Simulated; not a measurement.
# The substitutional impurity Br_N in GaN (P6_3mc) at charge +1, part 2 of 2

Wanted: the geometry of Br_N at charge +1 in GaN (P6_3mc), and the states that it brings. We take a cell of 72 host atoms with 1 N taken out and 1 Br put in.

Plane-wave PAW DFT, r2SCAN; relaxation and single points of a defect supercell at fixed charge in a uniform background.

So far: Set-up; Relaxing the atoms, r2SCAN.

In doubt: warnings of the run leave room for a lower electronic state (step 2), so energies may not be the lowest and differences between runs may mislead.

## Step 2: Relaxing the atoms, r2SCAN (continued)

Level of this step: plane-wave PAW DFT, r2SCAN; relaxation of all atoms of a defect supercell at fixed charge in a uniform background; PAW set soft_1.

Step by step:

| step | energy less that of the first step (eV) | largest force component (eV/Å) |
| --- | --- | --- |
| 1 | 0.0000 | 12.4398 |
| 2 | -7.2058 | 6.2056 |
| 3 | -10.4982 | 1.5538 |
| 4 | -10.8868 | 0.1872 |
| 5 | -10.8942 | 0.0745 |
| 6 | -10.8960 | 0.0457 |
| 7 | -10.8969 | 0.0278 |
| 8 | -10.8976 | 0.0502 |
| 9 | -10.9001 | 0.1227 |
| 10 | -10.9271 | 0.3996 |
| 11 | -10.9907 | 0.4020 |
| 12 | -11.0312 | 0.2369 |
| 13 | -11.0453 | 0.0774 |
| 14 | -11.0458 | 0.0613 |
| 15 | -11.0470 | 0.0067 |
| 16 | -11.0470 | 0.0068 |

The atoms that moved most (Å, from the sites as typed, ahead of the random displacement, the mean shift of all atoms taken out):

| atom | dx | dy | dz | length |
| --- | --- | --- | --- | --- |
| Ga34 | -0.563 | 0.324 | 0.237 | 0.691 |
| Ga33 | 0.008 | -0.005 | -0.506 | 0.506 |
| Ga26 | 0.008 | -0.371 | 0.147 | 0.399 |
| Ga58 | 0.325 | 0.178 | 0.147 | 0.399 |
| N40 | 0.003 | -0.003 | 0.104 | 0.104 |
| N11 | -0.033 | -0.071 | -0.067 | 0.103 |
| N43 | 0.042 | 0.063 | -0.066 | 0.100 |
| Br35 | -0.084 | 0.049 | -0.013 | 0.098 |

The largest force component ends at 0.0068 eV/Å, within the tolerance of 0.02 eV/Å. The energy fell by 11.05 eV, counted from the randomly displaced start.

Neighbours of Br35 at the end:

| atom | distance (Å) |
| --- | --- |
| Ga58 | 2.396 |
| Ga26 | 2.396 |
| Ga33 | 2.449 |
| Ga34 | 2.550 |
| N11 | 3.135 |
| N43 | 3.135 |
| N36 | 3.196 |
| N67 | 3.209 |
| N3 | 3.209 |
| N40 | 3.217 |
| Ga37 | 3.252 |
| N60 | 3.265 |
| N28 | 3.266 |

## Step 3: Levels and charges at this geometry

Defect states can disperse in a cell of this size, so the energy is taken again at a 2×2×2 shifted mesh, on the relaxed structure. This run also reports how far each state near the gap is spread, and the spin density at the nuclei.

The sampling is now a 2×2×2 shifted mesh.

Input file qp1_M1.point/input.yaml:

```yaml
crystal:
  checkpoint: "../qp1_M1.relax.run"
  host: checkpoint
total_charge: 1
basis:
  ecutwfc: 500
  xc_grid: 2
hamiltonian:
  xc: r2scan
  pseudopotentials: { kind: paw, paw: { folder: soft_1 } }
kpoints:
  mp_grid: { grid: [2, 2, 2], shift: [0.5, 0.5, 0.5] }
magnetization:
  spin_polarized: true
  initial_magnetization: 1
  spin_locking: { lock_magnetization: hard }
scf:
  occupations: { method: fermi_dirac, width: 0.01 }
  max_iter: 100
output:
  forces: true
  eigenvalues: true
  charged_corrections:
    epsilon: [5.83, 5.83, 6.02]
    static_epsilon: [10.1, 10.1, 11.19]
    defect_position: [0.555556, 0.444444, 0.437947]
  eigenstates: { localisation: true }
  populations: true
  efg: {}
checkpoint:
  read: "../qp1_M1.relax.run"
  write: "../qp1_M1.point.run"
  compress: false
  write_wavefunctions: false
  write_every: 100000
```

Command:

```console
$ dft run input.yaml --threads 8 --pin off --max-ram 15073MiB --backend cpu --events-out ev --progress --plain --runs-dir out
```

Numbers of over 12 decimals in the logs are rounded to 6 here.

Output:

```text
[...]
crystal.checkpoint: the structure is that of <dir>, a `relax` run, at its step 16: its result, under r2scan at a charge of 1 e; 72 atoms read, 0 with a starting moment; crystal.structure_sha256 for this input is
[...]
Crystal: 72 atoms, lattice volume = 818.845 Å³
Basis set: ecut = 500 eV, 20899 PW (Γ), exchange–correlation on 144×144×160 points (8 copies of the dense FFT grid, shifted against one another)
Bands: 397, of which v1, the nominal top of the filled ones, is band 325 counted from 1 (324 counted from 0)
Symmetry: 1 space group operations
[...]
k-points: 4 of 8 (time reversal used)
[...]
Stability of the state it starts from, as read at its close in the collinear treatment: not read, because the mixer in use, unlike msr1, does not test its closes by its own steps (another_mixer); its run was given moments
Starting moments: Σ|m| = 1 μB on 72 of 72 sites; this step starts from the density that it was given
[...]
SCF iter  11: F=-152764.100169 eV  HF=-152764.100169 eV  |F-HF|=3.93e-9  |Δ(HF+E_count)|=   1.14e-8  Δρ=9.40e-7 (↑9.08e-7 ↓9.40e-7)  dr2=1.33e-8  dr2_τ=1.05e-10  dr2_m=6.18e-10  M=1.000 μB ∫|m|=1.141 μB  ethr=1.10e-11  ⟨swp⟩=3.0  Hψ=8292  notcnv=0
SCF 1 converged in 11 iterations: F = -152764.100169 eV  dr2 = 1.33e-8
[...]
this state was not tested for a lower state beside it, because the mixer in use, unlike msr1, does not test its closes by its own steps (another_mixer; see scf.mixing.algorithm and scf.lower_state_search)
SCF converged after 11 iterations
Magnetization: 1.0000 μB (325.0000 up, 324.0000 down)
Absolute magnetization: 1.1376 μB (∫|ρ↑−ρ↓|, with the PAW one-centre terms)
[...]
Per-site moments (μB) at R_I (Å): [(4.284212646172567e-5, 0.797343), (0.00283942, 0.788150), (0.00712413, 0.779157), [... 69 left out ...]
Free energy (F): -152764.100169 eV
[...]
Internal energy: -152764.100169 eV  (E = F + TS)
E sigma→0 (E₀):  -152764.100169 eV
Fermi energy:    12.720005 (↑ 12.878896, ↓ 11.206211) eV
[...]
--- Forces (eV/Å), atoms counted from 1 ---
  atom   1  Ga    -0.01698179    -0.00314570     0.00093688
  atom   2  Ga     0.00158738    -0.05271428     0.02700513
  atom   3  N      0.03980458    -0.02258428     0.01359381
  [... 7 atoms left out ...]
  atom  11  N     -0.00811393     0.17801263     0.12829874
  [... 14 atoms left out ...]
  atom  26  Ga     0.01120834    -0.01982631     0.02565999
  atom  27  N      0.00476244    -0.02423193     0.01005574
  [... 5 atoms left out ...]
  atom  33  Ga    -0.00236724    -0.00394293    -0.01684037
  atom  34  Ga     0.22201053    -0.12107820    -0.04837388
  atom  35  Br    -0.07825207     0.04481456    -0.03172894
  [... 7 atoms left out ...]
  atom  43  N     -0.14359469    -0.07732033     0.11822567
  [... 14 atoms left out ...]
  atom  58  Ga     0.03224253    -0.00066824     0.02635170
  [... 8 atoms left out ...]
  atom  67  N      0.02360363    -0.01132236     0.00258270
  [... 5 atoms left out ...]
  max |Σ_I F_I| component: 5.52e-3 eV/Å
--- PAW observables at the nuclei: V_zz in 10²¹ V/m², potentials from the cell's mean, atoms counted from 1 ---
  [... 4 lines on atoms farther from the defect left out ...]
  atom   3  N  V_zz =    +1.497464   η = 0.5937   by run symmetry: allowed
            electrostatic potential = -518.069456 V   contact ρ = 1412.344018 e/Å³   contact ρ_s (e/Å³): all electrons +0.173392, valence +0.174761
  [... 14 lines on atoms farther from the defect left out ...]
  atom  11  N  V_zz =    -1.724915   η = 0.7169   by run symmetry: allowed
[...]
atom  26  Ga V_zz =   +19.334554   η = 0.0575   by run symmetry: allowed
[...]
atom  27  N  V_zz =    +1.391480   η = 0.5156   by run symmetry: allowed
[...]
atom  33  Ga V_zz =   +20.784371   η = 0.0124   by run symmetry: allowed
[...]
atom  34  Ga V_zz =    +9.881797   η = 0.0463   by run symmetry: allowed
[...]
atom  35  Br V_zz =    -5.751994   η = 0.1151   by run symmetry: allowed
[...]
atom  43  N  V_zz =    -1.711781   η = 0.7245   by run symmetry: allowed
[...]
atom  58  Ga V_zz =   +19.340682   η = 0.0568   by run symmetry: allowed
[...]
atom  67  N  V_zz =    +1.492782   η = 0.5854   by run symmetry: allowed
[...]
F Makov-Payne    = n/a  (the rows are of the electrons' constant alone; dft place-levels tells what screens the charge)
[...]
--- Band table (eV; the first three rows and the last of 8) ---
[...]
[... further k-points left out ...]
--- Löwdin populations: 72 sites ---
  site symbol       q [e]    m [muB]
     0     Ga     12.1322     0.0005
     1     Ga     12.1365     0.0104
     2      N      5.8144     0.0085
  [... 7 atoms left out ...]
    10      N      5.8176     0.0917
  [... 14 atoms left out ...]
    25     Ga     12.2241     0.0035
    26      N      5.8089    -0.0007
  [... 5 atoms left out ...]
    32     Ga     12.2094     0.0029
    33     Ga     12.3840     0.2683
    34     Br      6.7315    -0.0006
  [... 7 atoms left out ...]
    42      N      5.8175     0.0905
  [... 14 atoms left out ...]
    57     Ga     12.2241     0.0035
  [... 8 atoms left out ...]
    66      N      5.8145     0.0084
  [... 5 atoms left out ...]
  spilling = 0.001793 (of n_electrons = 649.000000)
```

The job ended after 3.2 min (8 threads of Arm Neoverse V2, shared host; peak memory 9.8 GiB; 25 min of CPU time).

Under r2SCAN at a 2×2×2 shifted mesh the largest force component on this structure is 0.22 eV/Å, so it isn't at rest in these settings.

From eigenstates.tsv, first k-point; energies on the run's zero. The participation number counts the atoms that a state is spread over, of 72; bands count from 0.

| spin | band | energy (eV) | occupation | participation | largest share on | share |
| --- | --- | --- | --- | --- | --- | --- |
| down | 318 | 9.009 | 1.00 | 44.2 | N71 | 0.05 |
| down | 319 | 9.047 | 1.00 | 44.7 | N31 | 0.04 |
| down | 320 | 9.089 | 1.00 | 46.0 | N15 | 0.04 |
| down | 321 | 9.145 | 1.00 | 39.8 | N47 | 0.04 |
| down | 322 | 9.330 | 1.00 | 45.3 | N19 | 0.04 |
| down | 323 | 9.377 | 1.00 | 46.2 | N23 | 0.04 |
| down | 324 | 13.394 | 0.00 | 43.9 | Ga34 | 0.08 |
| down | 325 | 13.937 | 0.00 | 31.0 | Ga34 | 0.13 |
| down | 326 | 14.145 | 0.00 | 42.6 | Ga26 | 0.07 |
| down | 327 | 14.410 | 0.00 | 56.2 | Ga26 | 0.04 |
| down | 328 | 14.471 | 0.00 | 56.0 | Br35 | 0.05 |
| up | 319 | 9.028 | 1.00 | 44.1 | N31 | 0.04 |
| up | 320 | 9.069 | 1.00 | 45.9 | N15 | 0.04 |
| up | 321 | 9.120 | 1.00 | 40.1 | N47 | 0.05 |
| up | 322 | 9.308 | 1.00 | 45.4 | N23 | 0.03 |
| up | 323 | 9.357 | 1.00 | 45.6 | N23 | 0.04 |
| up | 324 | 12.592 | 1.00 | 10.6 | Ga34 | 0.25 |
| up | 325 | 13.651 | 0.00 | 66.2 | Ga34 | 0.03 |
| up | 326 | 14.111 | 0.00 | 40.0 | Ga26 | 0.08 |
| up | 327 | 14.373 | 0.00 | 57.0 | Ga26 | 0.04 |
| up | 328 | 14.441 | 0.00 | 57.8 | Br35 | 0.04 |
| up | 329 | 14.568 | 0.00 | 59.5 | Ga58 | 0.03 |

Under r2SCAN at the first k-point of a 2×2×2 shifted mesh, the highest filled state is spin up, spread over 11 of 72 atoms, and the lowest empty one, 0.80 eV above it, is spin down, spread over 44 of 72 atoms.

Löwdin populations of the atoms near the centre, and their excess over far atoms of the same element, which can also hold differences between inequivalent host sites (the log counts sites from 0):

| atom | distance from the centre (Å) | electrons | excess |
| --- | --- | --- | --- |
| Br35 | 0.09 | 6.731 | - |
| Ga58 | 2.35 | 12.224 | 0.079 |
| Ga26 | 2.35 | 12.224 | 0.079 |
| Ga33 | 2.46 | 12.209 | 0.064 |
| Ga34 | 2.63 | 12.384 | 0.239 |
| N67 | 3.21 | 5.815 | -0.001 |
| N3 | 3.21 | 5.814 | -0.001 |
| N11 | 3.21 | 5.818 | 0.002 |

The largest moments in the atoms' spheres: N11 0.07, N43 0.07, Ga34 0.06, N19 0.05, N40 0.04, N16 0.03 μB.

Contact couplings A = (2/3) μ0 ge μB gN μN ρs / (2S h), for each element's most abundant magnetic isotope:

| atom | isotope | distance from the centre (Å) | contact spin density (e/Å³) | A (MHz) |
| --- | --- | --- | --- | --- |
| Ga34 | 69Ga | 2.63 | 8.09 | 1290.4 |
| Ga37 | 69Ga | 3.23 | 1.78 | 283.7 |
| Ga61 | 69Ga | 4.59 | 0.802 | 127.9 |
| Ga29 | 69Ga | 4.59 | 0.794 | 126.7 |
| Ga66 | 69Ga | 3.74 | 0.560 | 89.3 |
| Ga2 | 69Ga | 3.74 | 0.559 | 89.2 |
| Ga9 | 69Ga | 3.75 | 0.485 | 77.3 |
| Ga41 | 69Ga | 3.74 | 0.484 | 77.2 |
| Ga18 | 69Ga | 4.90 | 0.449 | 71.6 |
| N11 | 14N | 3.21 | 1.26 | 60.2 |

From the caveats of place-levels on the r2SCAN run of this state at a 2×2×2 shifted mesh, each cut to its opening words:

- charge +1 (1 μB): it parts from the run at its places by a charge that spreads by about 1.9 Å along one vector (1.4 Å or more is wide), by the spins about the atoms, where the [...]
- charge +1 (1 μB): its displacements don't fall off away from the defect: farther atoms stand 0.021 Å off the host's places
- charge +1 (1 μB): flagged: stability check not made

## Step 4: What came out

- charge: +1
- total moment: 1.00 μB, locked in the input
- energy gained in the first finished relaxation of this state as set up: 11.05 eV, from the randomly displaced start
- largest displacement from the ideal sites: 0.69 Å
- neighbours of Br35: Ga 2.40, Ga 2.40, Ga 2.45, Ga 2.55, N 3.13, N 3.14 Å
- move of Br35 off its site: 0.10 Å
- highest filled state at the first k-point: spin up, spread over 11 of 72 atoms
- lowest empty state at the first k-point: 0.80 eV above it, spin down, spread over 44 of 72 atoms

**Reading.** At charge +1 the cell relaxes by 11.05 eV from its start (a figure that depends in part on that start) in its first finished relaxation; after the last one (r2SCAN) atoms stand up to 0.69 Å from the ideal sites; at the first k-point the highest filled state is spread over 11 of 72 atoms and the lowest empty one lies 0.80 eV above it. place-levels (r2SCAN) holds charge +1 at 1 μB, and puts (+2/+1) at 2.92 eV and (+1/0) at 2.96 eV (with band filling) (no change of the lowest state) above the valence top, with a gap of 2.35 eV. The energy fell by 11.047 eV from the randomly displaced start; against the sites as typed, Ga34 ends farthest off, by 0.69 Å, once the mean shift is taken out. Against a neutral run at the same places, place-levels reads the difference in charge as wide (1.87 Å where it is widest against the cell, wide from 1.43 Å); the carrier so read can be that of either run. Under r2SCAN the spin or a carrier reads as spread out; as far as it is, those hyperfine couplings shrink as the cell grows and aren't those of a centre alone. Keep in mind: r2SCAN makes the gap too small and tends to spread out bound carriers; force components of up to 0.22 eV/Å remain in a run at the final settings.

[Logs are printed without paths, hosts, clocks, repeated set-up lines and the standing remarks that a program may print on its own settings, such as how far it seeks lower states.]

[Hosts, paths, dates, database ids (printed as entryN), source tags and the programs' standing remarks are cut or masked in the printed files.]

[A defect's name tells the site on which it was built; relaxed atoms can leave that site.]

[For some hosts the program warned that the k-mesh of the response run may be too coarse for force constants and the static dielectric constant; such warnings are not shown here.]
